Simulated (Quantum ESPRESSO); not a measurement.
System: CdS (Hawleyite), space group F-43m.

The structure is cubic, space group F-43m (No. 216). The conventional cell has a = 5.929 Å, b = 5.929 Å, c = 5.929 Å, α = 90.00°, β = 90.00°, γ = 90.00°. Nearest to Cd lie 4 S at 2.57 Å. S has 4 Cd at 2.57 Å nearest. Farther neighbours and most contacts between anions are not listed.

```
Cd S
1.0
    -2.96453    0.00000    2.96453
     0.00000    2.96453    2.96453
    -2.96453    2.96453    0.00000
Cd S
1 1
Cartesian
  0.0000 0.0000 0.0000
  -1.4823 1.4823 1.4823
```

Level of theory: DFT PBE, scalar-relativistic, plane waves, PseudoDojo norm-conserving pseudopotentials, in Quantum ESPRESSO 7.5. Settings: cutoff 112 Ry, 8×8×8 k-mesh, fixed occupations, response threshold 1.00e-18, field response on, q point (0, 0, 0).

**Question.** What does the calculation give for the Born charge (rows field, columns displacement), before the sum rule?

Neutrality makes the Born charges add up to zero, which they do to 0.02 e. The most electronegative element, S, alone carries negative charge. Mean Born charge (rows field, columns displacement), before the sum rule: Cd1 2.25, S2 -2.27 e.

Born charge (rows field, columns displacement), before the sum rule (e), principal values of the symmetric part by kind of site:

```tsv
atom	atoms with these values	low	middle	high	mean
Cd1	1	2.25	2.25	2.25	2.25
S2	1	-2.27	-2.27	-2.27	-2.27
```

In full for S2:

```
-2.27  0.00  0.00
 0.00 -2.27  0.00
 0.00  0.00 -2.27
```

Measured cost of this study's runs, whether or not they are used above (PBE, CdS, 2 atoms, k-mesh 8×8×8, cutoff 112 Ry), all on 8 MPI ranks of Arm Neoverse V2, shared host:

| program | run | wall time |
| --- | --- | --- |
| Quantum ESPRESSO's pw.x | SCF | 11 s |
| Quantum ESPRESSO's ph.x | phonons by linear response | 4.9 min |

Each time is that of one step. Some steps read the files of earlier runs, which need not all be listed here.

[Host names and launcher messages were left out of these logs when they were recorded.]

[Logs are printed without paths, hosts, clocks, repeated set-up lines and the standing remarks that a program may print on its own settings, such as how far it seeks lower states.]

[Hosts, paths, dates, database ids (printed as entryN), source tags and the programs' standing remarks are cut or masked in the printed files.]
